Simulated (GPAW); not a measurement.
## TiO2 (C2/m): dielectric function

Wanted: the dielectric function of TiO2 (C2/m), with cost.

Program: GPAW 26.7.0. Level of theory: LDA and many-body steps on it, plane waves. Results are calculated unless marked as measured.

Report form: the programs' logs are mostly left out.

## Step 1: Starting point

The structure is monoclinic, space group C2/m (No. 12). The conventional cell has a = 12.307 Å, b = 3.767 Å, c = 6.616 Å, α = 90.00°, β = 106.95°, γ = 90.00°. Nearest to Ti lie 5 O at 1.78 to 2.03 Å. Ti has 6 O at 1.86 to 2.16 Å nearest. Nearest to O lie 3 Ti at 1.86 to 2.16 Å. Nearest to O lie 3 Ti at 1.94 to 2.03 Å. Nearest to O lie 2 Ti at 1.78 to 1.87 Å. Nearest to O lie 3 Ti at 1.96 to 2.16 Å. Farther neighbours and most contacts between anions are not listed.

Coordinates:

```xyz
12
Lattice="6.1536 -1.8835 0.0000 6.1536 1.8835 0.0000 -1.9283 0.0000 6.3290" Properties=species:S:1:pos:R:3 pbc="T T T"
Ti    8.5226    0.0000    4.5330
Ti   -0.1400    0.0000    4.4961
Ti    1.8562    0.0000    1.7959
Ti   10.5189    0.0000    1.8329
O     0.0047    0.0000    2.3416
O     6.4903    0.0000    4.4721
O     1.6255    0.0000    0.0298
O    10.3741    0.0000    3.9874
O     8.3943    0.0000    2.1993
O     8.7534    0.0000    6.2992
O     1.9846    0.0000    4.1297
O     3.8886    0.0000    1.8569
```

The cell and positions are those that the Materials Project relaxed with its own functionals (PBE, PBE+U or r2SCAN), kept fixed. This is not the form that TiO2 usually takes at ambient conditions.

## Step 2: Empty states on the mesh, 8×8×4 mesh, 195 bands

This step: GPAW 26.7.0; DFT, LDA, plane waves, PAW.

The sums over transitions need many empty states on a uniform mesh; this step solves for them.

run.py reads:

```python
import json
import numpy as np
from gpaw.mpi import world
from gpaw import GPAW

calc = GPAW('gs.gpw').fixed_density(kpts={'size': (8, 8, 4), 'gamma': True},
    nbands=227,
    convergence={'bands': 195},
    txt='nscf.txt')
calc.write('full.gpw', mode='all')
res = {}
kpts = calc.get_ibz_k_points()
res['kpts'] = kpts
res['eigenvalues'] = [calc.get_eigenvalues(kpt=k) for k in range(len(kpts))]
res['n_electrons'] = calc.get_number_of_electrons()

if world.rank == 0:
    with open('result.json', 'w') as f:
        json.dump(res, f, default=lambda x: x.tolist())
```

The run is started by

```console
> mpirun -n 4 gpaw python run.py
```

It took 6.8 min on 4 MPI ranks of AMD EPYC 9R14 (Zen 4), shared host; peak memory 3.1 GiB; 27 min of CPU time.

This step gave:

```
gap                                                           : 2.676 eV
k of the valence top                                          : 0.375, -0.25, 0.5
k of the conduction bottom                                    : 0, 0, 0
least direct gap                                              : 2.854 eV
k points computed                                             : 78
lowest point of the top converged band, above the valence top : 50.6735 eV
```

On this mesh the gap is 2.676 eV.

## Step 3: RPA response

The response function is computed on a frequency grid, with local fields up to the given cutoff.

This step: linear response, RPA, on LDA, plane waves, PAW.

run.py reads:

```python
import json
import numpy as np
from gpaw.mpi import world
from gpaw.response.df import DielectricFunction

df = DielectricFunction('full.gpw',
    ecut=50,
    nbands=195,
    eta=0.2,
    frequencies={'type': 'nonlinear', 'domega0': 0.05, 'omega2': 10.0},
    intraband=False,
    txt='df.txt')
res = {'optical': {}, 'eels': []}
for d in 'xyz':
    y0, y = df.get_dielectric_function(direction=d, xc='RPA', filename=None)
    res['optical'][d] = [y0.real, y0.imag, y.real, y.imag]
res['w'] = df.get_frequencies()
for q_c in [[0.125, 0, 0], [0.25, 0, 0], [0.5, 0, 0], [0.75, 0, 0], [1.25, 0, 0]]:
    res['eels'].append(df.get_eels_spectrum(q_c=q_c, xc='RPA', filename=None))

if world.rank == 0:
    with open('result.json', 'w') as f:
        json.dump(res, f, default=lambda x: x.tolist())
```

The run is started by

```console
> mpirun -n 4 gpaw python run.py
```

Wall time 17 min (4 MPI ranks); peak memory 3.3 GiB; 69 min of CPU time.

This step gave:

```
ε at zero frequency           : 5.659
the same without local fields : 5.981
```

The static value is 5.66.

The ε₂ has structure finer than the step of the table below, so its rows give means over 1 eV, whole bins alone (the curve runs from 0 to 39.8 eV). Peaks (eV: height): xx, no local fields 4.0: 6.88, 7.4: 6.42, 35.4: 1.86; xx, local fields 4.0: 6.47, 7.4: 5.80; yy, no local fields 4.6: 6.58, 35.4: 1.69; yy, local fields 4.6: 6.59; zz, no local fields 4.2: 10.6.

RPA, broadening 0.2 eV. ε₂ against photon energy; means over each step:

| photon energy (eV) | xx, no local fields | xx, local fields | yy, no local fields | yy, local fields | zz, no local fields | zz, local fields |
| --- | --- | --- | --- | --- | --- | --- |
| 1 | 0.0833 | 0.0773 | 0.0950 | 0.0908 | 0.0963 | 0.0765 |
| 2 | 0.276 | 0.253 | 0.351 | 0.331 | 0.313 | 0.234 |
| 3 | 2.26 | 2.01 | 3.09 | 2.85 | 2.38 | 1.47 |
| 4 | 6.49 | 6.08 | 6.29 | 6.09 | 9.11 | 6.44 |
| 5 | 5.38 | 5.41 | 5.95 | 6.08 | 5.64 | 7.43 |
| 6 | 4.44 | 4.20 | 4.55 | 4.60 | 4.66 | 4.93 |
| 7 | 5.85 | 5.10 | 4.48 | 4.35 | 5.16 | 4.96 |
| 8 | 4.74 | 4.73 | 3.96 | 3.90 | 4.55 | 4.65 |
| 9 | 2.70 | 2.78 | 2.58 | 2.54 | 2.55 | 2.67 |
| 10 | 1.54 | 1.55 | 1.50 | 1.42 | 1.41 | 1.57 |
| 11 | 0.888 | 0.830 | 1.17 | 1.05 | 0.993 | 1.01 |
| 12 | 0.992 | 0.853 | 1.02 | 0.901 | 0.819 | 0.792 |
| 13 | 0.908 | 0.869 | 0.959 | 0.848 | 1.06 | 1.00 |
| 14 | 0.997 | 0.925 | 0.983 | 0.881 | 1.06 | 1.02 |
| 15 | 1.07 | 0.949 | 0.921 | 0.800 | 1.02 | 0.919 |
| 16 | 1.05 | 0.909 | 1.01 | 0.848 | 0.989 | 0.825 |
| 17 | 1.12 | 0.901 | 1.16 | 0.966 | 1.16 | 0.874 |
| 18 | 1.22 | 0.961 | 1.30 | 1.05 | 1.24 | 0.890 |
| 19 | 1.34 | 1.01 | 1.34 | 0.996 | 1.48 | 1.01 |
| 20 | 1.33 | 1.04 | 1.51 | 1.04 | 1.34 | 0.964 |
| 21 | 1.17 | 1.04 | 1.25 | 1.12 | 1.13 | 0.901 |
| 22 | 0.971 | 0.881 | 0.926 | 0.925 | 1.02 | 0.888 |
| 23 | 0.834 | 0.748 | 0.777 | 0.719 | 0.856 | 0.770 |
| 24 | 0.766 | 0.706 | 0.780 | 0.715 | 0.735 | 0.674 |
| 25 | 0.628 | 0.638 | 0.708 | 0.676 | 0.599 | 0.579 |
| 26 | 0.565 | 0.559 | 0.630 | 0.599 | 0.529 | 0.530 |
| 27 | 0.527 | 0.530 | 0.577 | 0.549 | 0.464 | 0.492 |
| 28 | 0.454 | 0.456 | 0.495 | 0.489 | 0.405 | 0.418 |
| 29 | 0.422 | 0.429 | 0.409 | 0.387 | 0.388 | 0.390 |
| 30 | 0.401 | 0.408 | 0.391 | 0.351 | 0.361 | 0.363 |
| 31 | 0.366 | 0.363 | 0.382 | 0.343 | 0.357 | 0.353 |
| 32 | 0.375 | 0.360 | 0.359 | 0.343 | 0.366 | 0.355 |
| 33 | 0.383 | 0.355 | 0.346 | 0.315 | 0.358 | 0.333 |
| 34 | 0.420 | 0.333 | 0.380 | 0.258 | 0.415 | 0.303 |
| 35 | 1.25 | 0.363 | 1.21 | 0.280 | 1.19 | 0.343 |
| 36 | 1.59 | 0.424 | 1.51 | 0.347 | 1.47 | 0.381 |
| 37 | 1.10 | 0.492 | 1.16 | 0.404 | 1.28 | 0.420 |
| 38 | 0.861 | 0.510 | 0.872 | 0.471 | 0.807 | 0.488 |
| 39 | 0.693 | 0.535 | 0.763 | 0.520 | 0.600 | 0.483 |

The loss function has structure finer than the step of the table below, so its rows give means over 1 eV, whole bins alone (the curve runs from 0 to 39.8 eV). Peaks (eV: height): xx 11.2: 1.28, 24.8: 0.793; yy 11.2: 0.921, 22.4: 0.858; zz 11.4: 1.16, 24.6: 0.849.

Optical limit, local fields. The loss function by energy loss; means over each step:

| energy loss (eV) | xx | yy | zz |
| --- | --- | --- | --- |
| 1 | 0.00233 | 0.00253 | 0.00213 |
| 2 | 0.00589 | 0.00675 | 0.00513 |
| 3 | 0.0236 | 0.0317 | 0.0171 |
| 4 | 0.0834 | 0.0855 | 0.0563 |
| 5 | 0.145 | 0.138 | 0.123 |
| 6 | 0.174 | 0.193 | 0.186 |
| 7 | 0.164 | 0.216 | 0.184 |
| 8 | 0.210 | 0.255 | 0.211 |
| 9 | 0.327 | 0.376 | 0.332 |
| 10 | 0.579 | 0.691 | 0.575 |
| 11 | 1.12 | 0.900 | 0.979 |
| 12 | 0.769 | 0.817 | 0.916 |
| 13 | 0.627 | 0.644 | 0.612 |
| 14 | 0.559 | 0.585 | 0.670 |
| 15 | 0.541 | 0.520 | 0.671 |
| 16 | 0.540 | 0.444 | 0.586 |
| 17 | 0.500 | 0.447 | 0.557 |
| 18 | 0.487 | 0.486 | 0.517 |
| 19 | 0.527 | 0.534 | 0.549 |
| 20 | 0.547 | 0.512 | 0.628 |
| 21 | 0.644 | 0.617 | 0.662 |
| 22 | 0.758 | 0.789 | 0.711 |
| 23 | 0.765 | 0.775 | 0.814 |
| 24 | 0.745 | 0.734 | 0.811 |
| 25 | 0.784 | 0.758 | 0.814 |
| 26 | 0.719 | 0.783 | 0.734 |
| 27 | 0.718 | 0.740 | 0.723 |
| 28 | 0.637 | 0.757 | 0.634 |
| 29 | 0.575 | 0.636 | 0.557 |
| 30 | 0.534 | 0.513 | 0.493 |
| 31 | 0.472 | 0.452 | 0.443 |
| 32 | 0.416 | 0.433 | 0.426 |
| 33 | 0.401 | 0.399 | 0.397 |
| 34 | 0.347 | 0.305 | 0.332 |
| 35 | 0.325 | 0.262 | 0.319 |
| 36 | 0.352 | 0.292 | 0.344 |
| 37 | 0.382 | 0.308 | 0.348 |
| 38 | 0.415 | 0.354 | 0.394 |
| 39 | 0.409 | 0.374 | 0.423 |

The -Im 1/eps(q) has structure finer than the step of the table below, so its rows give means over 2 eV, whole bins alone (the curve runs from 0 to 39.8 eV). Peaks (eV: height): q = 0.219 1/A 11.6: 0.935, 22.6: 0.839; q = 0.438 1/A 11.2: 0.820, 27.2: 0.790; q = 0.876 1/A 11.8: 0.608, 13.8: 0.633, 22.4: 0.633, 28.4: 0.644; q = 1.313 1/A 13.8: 0.513, 27.2: 0.485, 37.6: 0.394; q = 2.189 1/A 13.8: 0.187, 23.4: 0.265, 30.0: 0.282.

RPA, local fields; q along the first reciprocal vector. Table of -Im 1/eps(q) by energy loss; means over each step:

| energy loss (eV) | q = 0.219 1/A | q = 0.438 1/A | q = 0.876 1/A | q = 1.313 1/A | q = 2.189 1/A |
| --- | --- | --- | --- | --- | --- |
| 2 | 0.00789 | 0.00733 | 0.00575 | 0.00377 | 0.00172 |
| 4 | 0.0754 | 0.0703 | 0.0553 | 0.0372 | 0.0207 |
| 6 | 0.173 | 0.167 | 0.135 | 0.106 | 0.0524 |
| 8 | 0.231 | 0.213 | 0.186 | 0.145 | 0.0675 |
| 10 | 0.574 | 0.495 | 0.309 | 0.192 | 0.0640 |
| 12 | 0.850 | 0.764 | 0.528 | 0.310 | 0.0863 |
| 14 | 0.634 | 0.613 | 0.534 | 0.401 | 0.146 |
| 16 | 0.491 | 0.455 | 0.376 | 0.258 | 0.0971 |
| 18 | 0.506 | 0.464 | 0.370 | 0.277 | 0.127 |
| 20 | 0.548 | 0.528 | 0.436 | 0.348 | 0.209 |
| 22 | 0.762 | 0.715 | 0.607 | 0.459 | 0.239 |
| 24 | 0.749 | 0.703 | 0.558 | 0.458 | 0.244 |
| 26 | 0.765 | 0.724 | 0.576 | 0.449 | 0.230 |
| 28 | 0.756 | 0.739 | 0.634 | 0.478 | 0.270 |
| 30 | 0.554 | 0.566 | 0.550 | 0.472 | 0.277 |
| 32 | 0.452 | 0.466 | 0.465 | 0.415 | 0.263 |
| 34 | 0.329 | 0.348 | 0.371 | 0.356 | 0.240 |
| 36 | 0.303 | 0.331 | 0.349 | 0.339 | 0.223 |
| 38 | 0.366 | 0.394 | 0.394 | 0.376 | 0.245 |

## Step 4: ALDA response

This step: linear response, ALDA, on LDA, plane waves, PAW.

run.py: that of step 3 with these lines changed.

```diff
@@ -14,7 +14,7 @@
 for d in 'xyz':
-    y0, y = df.get_dielectric_function(direction=d, xc='RPA', filename=None)
+    y0, y = df.get_dielectric_function(direction=d, xc='ALDA', filename=None)
     res['optical'][d] = [y0.real, y0.imag, y.real, y.imag]
 res['w'] = df.get_frequencies()
-for q_c in [[0.125, 0, 0], [0.25, 0, 0], [0.5, 0, 0], [0.75, 0, 0], [1.25, 0, 0]]:
-    res['eels'].append(df.get_eels_spectrum(q_c=q_c, xc='RPA', filename=None))
+for q_c in [[0.5, 0, 0]]:
+    res['eels'].append(df.get_eels_spectrum(q_c=q_c, xc='ALDA', filename=None))
```

The run is started by

```console
> mpirun -n 4 gpaw python run.py
```

Run time: 4.6 min. Hardware: 4 MPI ranks; peak memory 3.3 GiB; 18 min of CPU time.

This step gave:

| Item | Value |
| --- | --- |
| ε at zero frequency | 5.746 |
| the same without local fields | 5.981 |

The static value is 5.75.

The ε₂ has structure finer than the step of the table below, so its rows give means over 1 eV, whole bins alone (the curve runs from 0 to 39.8 eV). Peaks (eV: height): xx, no local fields 4.0: 6.88, 7.4: 6.42, 35.4: 1.86; xx, local fields 4.0: 6.65, 7.4: 6.05; yy, no local fields 4.6: 6.58, 35.4: 1.69; yy, local fields 4.6: 6.61; zz, no local fields 4.2: 10.6.

ALDA, broadening 0.2 eV. ε₂ against photon energy; means over each step:

| photon energy (eV) | xx, no local fields | xx, local fields | yy, no local fields | yy, local fields | zz, no local fields | zz, local fields |
| --- | --- | --- | --- | --- | --- | --- |
| 1 | 0.0833 | 0.0793 | 0.0950 | 0.0926 | 0.0963 | 0.0785 |
| 2 | 0.276 | 0.261 | 0.351 | 0.339 | 0.313 | 0.241 |
| 3 | 2.26 | 2.09 | 3.09 | 2.94 | 2.38 | 1.54 |
| 4 | 6.49 | 6.24 | 6.29 | 6.18 | 9.11 | 6.66 |
| 5 | 5.38 | 5.40 | 5.95 | 6.06 | 5.64 | 7.43 |
| 6 | 4.44 | 4.19 | 4.55 | 4.64 | 4.66 | 4.97 |
| 7 | 5.85 | 5.31 | 4.48 | 4.44 | 5.16 | 5.04 |
| 8 | 4.74 | 4.74 | 3.96 | 3.87 | 4.55 | 4.66 |
| 9 | 2.70 | 2.76 | 2.58 | 2.55 | 2.55 | 2.68 |
| 10 | 1.54 | 1.56 | 1.50 | 1.46 | 1.41 | 1.59 |
| 11 | 0.888 | 0.840 | 1.17 | 1.09 | 0.993 | 1.02 |
| 12 | 0.992 | 0.872 | 1.02 | 0.898 | 0.819 | 0.811 |
| 13 | 0.908 | 0.877 | 0.959 | 0.824 | 1.06 | 1.03 |
| 14 | 0.997 | 0.927 | 0.983 | 0.848 | 1.06 | 0.988 |
| 15 | 1.07 | 0.971 | 0.921 | 0.794 | 1.02 | 0.911 |
| 16 | 1.05 | 0.955 | 1.01 | 0.877 | 0.989 | 0.842 |
| 17 | 1.12 | 0.972 | 1.16 | 1.03 | 1.16 | 0.922 |
| 18 | 1.22 | 1.05 | 1.30 | 1.14 | 1.24 | 0.974 |
| 19 | 1.34 | 1.14 | 1.34 | 1.12 | 1.48 | 1.13 |
| 20 | 1.33 | 1.18 | 1.51 | 1.23 | 1.34 | 1.06 |
| 21 | 1.17 | 1.09 | 1.25 | 1.19 | 1.13 | 0.962 |
| 22 | 0.971 | 0.927 | 0.926 | 0.941 | 1.02 | 0.943 |
| 23 | 0.834 | 0.807 | 0.777 | 0.752 | 0.856 | 0.818 |
| 24 | 0.766 | 0.752 | 0.780 | 0.769 | 0.735 | 0.707 |
| 25 | 0.628 | 0.659 | 0.708 | 0.703 | 0.599 | 0.598 |
| 26 | 0.565 | 0.577 | 0.630 | 0.611 | 0.529 | 0.547 |
| 27 | 0.527 | 0.551 | 0.577 | 0.550 | 0.464 | 0.501 |
| 28 | 0.454 | 0.475 | 0.495 | 0.478 | 0.405 | 0.427 |
| 29 | 0.422 | 0.444 | 0.409 | 0.383 | 0.388 | 0.398 |
| 30 | 0.401 | 0.416 | 0.391 | 0.356 | 0.361 | 0.369 |
| 31 | 0.366 | 0.369 | 0.382 | 0.350 | 0.357 | 0.357 |
| 32 | 0.375 | 0.371 | 0.359 | 0.341 | 0.366 | 0.362 |
| 33 | 0.383 | 0.375 | 0.346 | 0.321 | 0.358 | 0.352 |
| 34 | 0.420 | 0.373 | 0.380 | 0.300 | 0.415 | 0.345 |
| 35 | 1.25 | 0.473 | 1.21 | 0.396 | 1.19 | 0.456 |
| 36 | 1.59 | 0.614 | 1.51 | 0.543 | 1.47 | 0.545 |
| 37 | 1.10 | 0.740 | 1.16 | 0.674 | 1.28 | 0.630 |
| 38 | 0.861 | 0.716 | 0.872 | 0.693 | 0.807 | 0.700 |
| 39 | 0.693 | 0.805 | 0.763 | 0.782 | 0.600 | 0.662 |

## Step 5: RPA response, local-field cutoff (8×8×4 mesh, 195 bands, screening to 15 eV, broadening 0.2 eV)

This step: linear response, RPA, on LDA, plane waves, PAW.

run.py: that of step 4 with these lines changed.

```diff
@@ -6,3 +6,3 @@
 df = DielectricFunction('full.gpw',
-    ecut=50,
+    ecut=15,
     nbands=195,
@@ -14,3 +14,3 @@
 for d in 'xyz':
-    y0, y = df.get_dielectric_function(direction=d, xc='ALDA', filename=None)
+    y0, y = df.get_dielectric_function(direction=d, xc='RPA', filename=None)
     res['optical'][d] = [y0.real, y0.imag, y.real, y.imag]
@@ -18,3 +18,3 @@
 for q_c in [[0.5, 0, 0]]:
-    res['eels'].append(df.get_eels_spectrum(q_c=q_c, xc='ALDA', filename=None))
+    res['eels'].append(df.get_eels_spectrum(q_c=q_c, xc='RPA', filename=None))
```

The run is started by

```console
> mpirun -n 4 gpaw python run.py
```

It took 4.4 min on 4 MPI ranks; peak memory 2.8 GiB.

This step gave:

- ε at zero frequency: 5.844
- the same without local fields: 5.981

The static value is 5.84.

## Step 6: RPA response, fewer bands (8×8×4 mesh, 53 bands, screening to 50 eV, broadening 0.2 eV)

run.py: that of step 5 with these lines changed.

```diff
@@ -6,4 +6,4 @@
 df = DielectricFunction('full.gpw',
-    ecut=15,
-    nbands=195,
+    ecut=50,
+    nbands=53,
     eta=0.2,
@@ -17,3 +17,3 @@
 res['w'] = df.get_frequencies()
-for q_c in [[0.5, 0, 0]]:
+for q_c in []:
     res['eels'].append(df.get_eels_spectrum(q_c=q_c, xc='RPA', filename=None))
```

The run is started by

```console
> mpirun -n 4 gpaw python run.py
```

Elapsed: 20 s, on 4 MPI ranks; peak memory 2.3 GiB; 77 s of CPU time.

Numbers from this step:

```
ε at zero frequency           : 2.923
the same without local fields : 3.157
```

## Step 7: RPA response, scissors (8×8×4 mesh, 195 bands, screening to 50 eV, broadening 0.2 eV)

run.py: that of step 6 with these lines changed.

```diff
@@ -7,3 +7,3 @@
     ecut=50,
-    nbands=53,
+    nbands=195,
     eta=0.2,
@@ -11,2 +11,3 @@
     intraband=False,
+    eshift=1.5,
     txt='df.txt')
```

The run is started by

```console
> mpirun -n 4 gpaw python run.py
```

It took 2.7 min on 4 MPI ranks; peak memory 3.3 GiB.

Numbers from this step:

```
ε at zero frequency           : 4.726
the same without local fields : 4.956
```

The static value is 4.73.

## Step 8: RPA response, more bands than the file holds (8×8×4 mesh, 585 bands, screening to 30 eV, broadening 0.2 eV)

run.py: that of step 7 with these lines changed.

```diff
@@ -6,4 +6,4 @@
 df = DielectricFunction('full.gpw',
-    ecut=50,
-    nbands=195,
+    ecut=30,
+    nbands=585,
     eta=0.2,
@@ -11,3 +11,2 @@
     intraband=False,
-    eshift=1.5,
     txt='df.txt')
```

The run is started by

```console
> mpirun -n 4 gpaw python run.py
```

The job ended after 14 s (4 MPI ranks; peak memory 1 GiB).

The run stopped with an error after 14 s.

The fault put into this input: more bands than the file holds.

## Step 9: The runs together

Times are wall times on 4 MPI ranks of AMD EPYC 9R14 (Zen 4), shared host, good to a factor of about two.

| run | ε(0) | without local fields | time |
| --- | --- | --- | --- |
| RPA response | 5.66 | 5.98 | 17 min |
| ALDA response | 5.75 | 5.98 | 4.6 min |
| RPA response, local-field cutoff (8×8×4 mesh, 195 bands, screening to 15 eV, broadening 0.2 eV) | 5.84 | 5.98 | 4.4 min |
| RPA response, fewer bands (8×8×4 mesh, 53 bands, screening to 50 eV, broadening 0.2 eV) | 2.92 | 3.16 | 20 s |
| RPA response, scissors (8×8×4 mesh, 195 bands, screening to 50 eV, broadening 0.2 eV) | 4.73 | 4.96 | 2.7 min |

## Step 10: Results

| Quantity | Value |
| --- | --- |
| RPA response | ε(0) 5.66 |
| ALDA response | ε(0) 5.75 |
| RPA response, local-field cutoff (8×8×4 mesh, 195 bands, screening to 15 eV, broadening 0.2 eV) | ε(0) 5.84 |
| RPA response, fewer bands (8×8×4 mesh, 53 bands, screening to 50 eV, broadening 0.2 eV) | ε(0) 2.92 |
| RPA response, scissors (8×8×4 mesh, 195 bands, screening to 50 eV, broadening 0.2 eV) | ε(0) 4.73 |

In words: In the optical limit the electronic ε(0) is 5.66, against 5.98 without local fields. ALDA response: ε(0) = 5.75. RPA response, local-field cutoff (8×8×4 mesh, 195 bands, screening to 15 eV, broadening 0.2 eV): ε(0) = 5.84. RPA response, fewer bands (8×8×4 mesh, 53 bands, screening to 50 eV, broadening 0.2 eV): ε(0) = 2.92. RPA response, scissors (8×8×4 mesh, 195 bands, screening to 50 eV, broadening 0.2 eV): ε(0) = 4.73. ε(0) converges slowly with a Γ-centred mesh, and this one is not shown settled. Unless a shift is named, the levels are those of the density functional, and only a kernel with a long-range part can bind an exciton.

[Paths, hosts, dates, memory and timing lines, banners, echoed tables and standing remarks are left out of the program output.]

[Logs are printed without paths, hosts, clocks, repeated set-up lines and the standing remarks that a program may print on its own settings, such as how far it seeks lower states.]

[Runs of the session that timed out or met a known fault of the program may be left out.]

[Hosts, paths, dates, database ids (printed as entryN), source tags and the programs' standing remarks are cut or masked in the printed files.]
